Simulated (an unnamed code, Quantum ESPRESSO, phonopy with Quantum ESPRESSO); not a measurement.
# Local vibrational mode of a Be mass defect on the Mg site in GdMg

A light impurity can vibrate at a frequency its host cannot carry. The resulting line, standing apart from the host's bands in a vibrational spectrum, can help to identify the impurity and its site. The case here is a hypothetical Be atom replacing one Mg atom in GdMg, with only the mass changed. The question is where its mode would lie, and whether a few moments of the host's spectrum suffice to place it. The first attempt at the numbers contains an error, which is found and corrected further on.

## From one changed mass to one equation

In the harmonic host, atom $j$ with mass $M_j$ obeys $M_j\omega^2u_j=\sum_l\Phi_{jl}u_l$. Let the mass at site 0 become $m=M(1-\epsilon)$, with all force constants kept. With $e_j=\sqrt{M_j}\,u_j$, where $M_j$ are the host masses, and the host's dynamical matrix $D$,

$$(\omega^2-D)\,e=\epsilon\omega^2P_0\,e ,$$

where $P_0$ selects the three displacements of site 0. The perturbation has rank three. The Mg site in the $Pm\bar3m$ structure has cubic symmetry, so the three directions decouple and give the same equation. Inverting $\omega^2-D$ in the host's normal modes $s$ gives, for one direction,

$$e_0=\epsilon\omega^2\sum_s\frac{|e_{s,0}|^2}{\omega^2-\omega_s^2}\,e_0 .$$

The weights $|e_{s,0}|^2$ sum to one and define the normalised partial density of states $g$. A nonzero $e_0$ therefore requires

$$1=\epsilon\omega^2\int\frac{g(\omega')\,d\omega'}{\omega^2-\omega'^2}.$$

Above the band the fraction can be expanded in $\omega'^2/\omega^2$ and integrated term by term:

$$\frac1\epsilon=1+\frac{\langle\omega^2\rangle}{\omega^2}+\frac{\langle\omega^4\rangle}{\omega^4}+\dots$$

Stopping after the second moment gives $\omega^2=\langle\omega^2\rangle\epsilon/(1-\epsilon)$. Keeping the fourth moment as well gives a quadratic equation.

The second moment has a direct meaning: $\langle\omega^2\rangle=\sum_s|e_{s,0}|^2\omega_s^2=D_{00}=\Phi/M$, with $\Phi$ the on-site force constant. If the neighbours are held still, the impurity has $\omega^2=\Phi/m=\langle\omega^2\rangle M/m$. This rigid cage is also the exact root when all of $g$ sits at one frequency.

The same function gives the localisation. Write $S=\omega^2\int g\,d\omega'/(\omega^2-\omega'^2)$. The host-weighted norm is $\sum_j e_j^2=\epsilon^2\omega^4e_0^2\int g\,d\omega'/(\omega^2-\omega'^2)^2$, and the true norm is smaller by $\epsilon e_0^2$. The impurity's share of the kinetic energy is then

$$p=\frac{(1-\epsilon)e_0^2}{\sum_j e_j^2-\epsilon e_0^2}=\frac{1-\epsilon}{-\epsilon^2\,dS/d\ln\omega^2}.$$

For a single host frequency, $p=1$.

## The host's spectrum

The phonons were computed with the PBEsol functional, from a starting structure taken from the Crystallography Open Database. Frequencies are given as wavenumbers, $\tilde\nu=\omega/2\pi c$.

| quantity | symbol | value | unit | origin |
| --- | --- | --- | --- | --- |
| mass of Mg | $M$ | 24.3 | u | tabulated atomic mass |
| mass of Be | $m$ | 9.012 | u | tabulated atomic mass |
| upper edge of the host's (broadened) phonon density of states | $\tilde\nu_{\max}$ | 241 | cm⁻¹ | computed [1] |

[1] Computed: Quantum ESPRESSO runs, post-processed by phonopy 4.10.0, DFT PBEsol, scalar-relativistic, plane waves, PseudoDojo norm-conserving, 4f in core pseudopotentials.

Constants: $e$ = 1.6022×10⁻¹⁹ C; $u$ = 1.6605×10⁻²⁷ kg; $c$ = 2.9979×10⁸ m/s.

Partial phonon density of states of Mg, normalised, in eight equal bins (computed: Quantum ESPRESSO runs, post-processed by phonopy 4.10.0, DFT PBEsol, scalar-relativistic, plane waves, PseudoDojo norm-conserving, 4f in core pseudopotentials):

| centre (cm⁻¹) | weight |
| --- | --- |
| 15.1 | 0.00181 |
| 45.2 | 0.0157 |
| 75.3 | 0.0302 |
| 105 | 0.00148 |
| 136 | 0 |
| 166 | 0 |
| 196 | 0.0193 |
| 226 | 0.931 |

Most of the weight lies in the top bin, because the light Mg atoms move mainly against the much heavier Gd atoms. Trapezoidal integration of $\tilde\nu^2g$ and $\tilde\nu^4g$ over the full curve, followed by the square and fourth root, gives

$$\tilde\nu_2=218.8\ \text{cm}^{-1},\qquad \tilde\nu_4=221.3\ \text{cm}^{-1}.$$

The eight bins, used in place of the curve, reproduce these values to about one per cent.

## First attempt

The mass defect is

$$\epsilon=1-\frac{m}{M}=1-\frac{9.012}{24.30}=0.6291 .$$

For the force constant, the Mg mass is $24.30\times1.6605\times10^{-27}=4.035\times10^{-26}$ kg, and the angular frequency is

$$2\pi c\,\tilde\nu_2=2\pi\times2.9979\times10^{8}\times100\times218.8=4.121\times10^{13}\ \text{s}^{-1},$$

where the factor 100 converts cm⁻¹ to m⁻¹. Hence, with J/m² converted to eV/Å²,

$$\Phi=\frac{4.035\times10^{-26}\times(4.121\times10^{13})^2\times10^{-20}}{1.6022\times10^{-19}}=4.28\ \text{eV/Å}^2 .$$

For the rigid cage, the host value is scaled by the mass ratio:

$$\tilde\nu^{(0)}=218.8\times\frac{24.30}{9.012}=590.0\ \text{cm}^{-1}.$$

## The force constant read back

The cage is the same for Be as for Mg, so $m(2\pi c\tilde\nu^{(0)})^2$ must return the same $\Phi$. It returns $\Phi M/m$, about 2.7 times too much, or roughly 12 eV/Å². A spring whose stiffness depends on the mass hung on it contradicts the assumption of unchanged force constants.

The fault is in the last step. The relation $\omega^2=\Phi/m$ scales the *square* of the frequency by $M/m$, whereas the ratio was applied to the frequency itself. With the root restored,

$$\tilde\nu^{(0)}=\tilde\nu_2\sqrt{\frac Mm}=218.8\sqrt{\frac{24.30}{9.012}}=359.3\ \text{cm}^{-1},$$

and the read-back now gives $\Phi$ for any $m$. This value is $359.3/241=1.49$ times the upper edge of the band.

## The moment expansion

The first term gives

$$\tilde\nu^{(1)}=218.8\sqrt{\frac{0.6291}{1-0.6291}}=285.0\ \text{cm}^{-1}.$$

With two terms, the equation is

$$\left(\frac1\epsilon-1\right)\tilde\nu^4-\tilde\nu_2^2\,\tilde\nu^2-\tilde\nu_4^4=0 .$$

In its discriminant, $4(1/0.6291-1)\times221.3^4=5.656\times10^{9}$ cm⁻⁴. Adding $218.8^4$ gives $7.948\times10^{9}$ cm⁻⁴, whose root is $89150$ cm⁻². The positive solution is

$$\tilde\nu^{(2)}=\sqrt{\frac{218.8^2+89150}{2(1/0.6291-1)}}=340.9\ \text{cm}^{-1}.$$

## Against the full Green's function

The reference solves the integral equation with the whole computed curve. Above the band $\epsilon S$ falls steadily with frequency, so its crossing of one can be bracketed and found by bisection.

| quantity | model | reference value | unit | model less reference |
| --- | --- | --- | --- | --- |
| rigid cage | 359.3 | 362.3 (a) | cm⁻¹ | −3.0 (−0.8 %) |
| first term | 285.0 | 362.3 (a) | cm⁻¹ | −77.3 (−21 %) |
| two terms | 340.9 | 362.3 (a) | cm⁻¹ | −21 (−5.9 %) |

(a) Root of the Green's-function equation with the full partial density of states, by bisection.

The truncated series falls short because every omitted term is positive and the terms shrink slowly, by a factor of roughly 0.4 each. The rigid cage does better with only the second moment because it sums the whole series, replacing each $\langle\omega^{2n}\rangle$ by $\langle\omega^2\rangle^n$. That is nearly right for so narrow a spectrum.

Its small remaining shortfall comes from the spread of $g$. Let $s^2=\langle\omega^4\rangle-\langle\omega^2\rangle^2$. Expanding the integrand about $\omega'^2=\langle\omega^2\rangle$ gives, to leading order,

$$(1-\epsilon)\,\omega^2\approx\langle\omega^2\rangle+\frac{s^2}{\epsilon\omega^2}.$$

The correction is positive: neighbours that move against the impurity raise its frequency. Here $s^2/\langle\omega^2\rangle^2$ is about 5 per cent, which raises the frequency by a little over one per cent. The next term is negative, because the spectrum's tail lies on the low side, and it brings the estimate closer to the difference found.

A Be atom that changed only the mass would thus vibrate at 362.3 cm⁻¹ by the full equation and at 359.3 cm⁻¹ by the rigid cage, well above the band and with nearly all the motion on Be. The second moment alone therefore suffices to place the mode here, provided it is used through the rigid cage and not through the truncated series. Both values use the same host phonons, so their agreement tests the treatment of the spectrum and not the force constants of a real impurity. Since $\omega\propto\sqrt\Phi$, a softening of 20 per cent, plausible for a small atom in a large cage, would lower the mode by about 10 per cent. That far exceeds the error of the rigid cage.

## Where the formula holds

- **Mass.** The rigid cage becomes exact as $m/M\to0$. As $m$ approaches $M$, the root nears the band edge, the expansion fails, and the result depends on the edge's shape, which finite sampling and smearing blur. Below a threshold in $\epsilon$ no mode splits off above the band. A heavier impurity can give a mode in the empty interval of the Mg spectrum or a resonance within a band.
- **Coupling.** If bonds to the neighbours change, the perturbation must include those neighbours. A relaxed supercell containing Be supplies the new force constants and shows whether Be stays at the centre of its site.
- **Concentration.** The impurities must be far enough apart for their modes not to overlap. Closer together, they form pair modes and then an impurity band.
- **Temperature.** The harmonic frequency does not depend on temperature. When thermal expansion or large amplitudes matter, anharmonic theory must supply the shift and the linewidth.

Wall times in the study that this comes from, which may hold more runs than are used here (PBEsol, GdMg), all on 4 threads of Arm Neoverse V1, shared host:

| program | run | atoms | k-mesh | cutoff | supercell | wall time |
| --- | --- | --- | --- | --- | --- | --- |
| unnamed code | SCF | 2 | 6×6×6 | 1142.9 eV | – | 0.99 s |

[This study's Quantum ESPRESSO runs used version 7.5.]
